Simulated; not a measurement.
## SiO2 (Cristobalite, P4_12_12): energy less the reference against volume, fitted and tested on a withheld row

The database entry behind the starting cell lists a temperature of 340 K, so it need not match the best structure at ambient conditions.

System: SiO2 (Cristobalite, P4_12_12), 8 O and 4 Si in the cell. From the study “Phonons of SiO2 (Cristobalite, P4_12_12) against volume”.

Method: DFT LDA, scalar-relativistic, plane waves, PAW; PAW set soft_1. Settings shared by all rows: cutoff 420 eV, 4×4×4 k-mesh. The PAW files were made for PBE; the program adapts parts of them to the functional of the run, but their partial waves stay those of PBE, an approximation that was not tested in this session. Only the zone centre was solved, so an instability at another wavevector cannot show here.

Each row is one cell with its response, relaxed at fixed volume as far as symmetry leaves anything free; energies are extrapolated to zero smearing, and E0 is that at rest; the axis is the Cartesian z axis of the cell; shape and atoms are relaxed in each cell where symmetry leaves them free.

The table, with one value held back:

```tsv
volume (Å³/atom)	energy less the reference (meV/atom)
12.588	5.946
12.868	3.598
13.148	1.912
13.428	0.790
13.707	?
13.847	0.029
13.987	0.000
14.267	0.206
14.547	0.678
14.826	1.586
```

What energy less the reference should the row at volume = 13.707 Å³/atom hold? Fit a suitable law to the other rows.

**Law.** Energy against volume follows the Birch–Murnaghan form, which is a polynomial in the Eulerian strain: third order, a cubic in t = (V/13.847)^(−2/3) − 1. In symbols, E = c0 + c1 t + c2 t² + c3 t³, with energy less the reference in meV/atom.

**Fit.** Least squares on 9 rows gives c0 = 0.027086, c1 = 13.5689, c2 = 1115.13 and c3 = 789.198.

```tsv
volume (Å³/atom)	t	computed	fit	computed − fit
12.588	0.065612	5.946	5.9409	0.0051
12.868	0.050098	3.598	3.6048	-0.0068
13.148	0.035136	1.912	1.9147	-0.0027
13.428	0.020696	0.790	0.7925	-0.0025
13.847	0	0.029	0.0271	0.0019
13.987	-0.006684	0.000	-0.0140	0.0140
14.267	-0.019723	0.206	0.1872	0.0188
14.547	-0.032343	0.678	0.7280	-0.0500
14.826	-0.044521	1.586	1.5637	0.0223
```

The slope vanishes at t = -0.006124, so the minimum lies at V = 13.847 × (1 + t)^(−3/2) = 13.98 Å³/atom. There B = V d²E/dV² = (4/9)(1 + t)² (d²E/dt²) / V = 11.1 GPa.

**Prediction.** At volume = 13.707 Å³/atom, t = 0.0067976, so the law predicts 0.1711 meV/atom. The computed value is 0.174 meV/atom, 0.0029 above the prediction. The row lies between fitted rows, so this is an interpolation. The miss is smaller than the rms residual of the fit, 0.0201.

Measured cost of this study's runs, whether or not they are used above (LDA, SiO2, 12 atoms, k-mesh 4×4×4, cutoff 420 eV), all on 8 threads of Arm Neoverse N1, shared host:

| run | runs | wall time |
| --- | --- | --- |
| cell relaxation | 11 | 23 to 33 s each |
| DFPT phonons | 10 | 72 to 79 s each |

[Logs are printed without paths, hosts, clocks, repeated set-up lines and the standing remarks that a program may print on its own settings, such as how far it seeks lower states.]

[Hosts, paths, dates, database ids (printed as entryN), source tags and the programs' standing remarks are cut or masked in the printed files.]
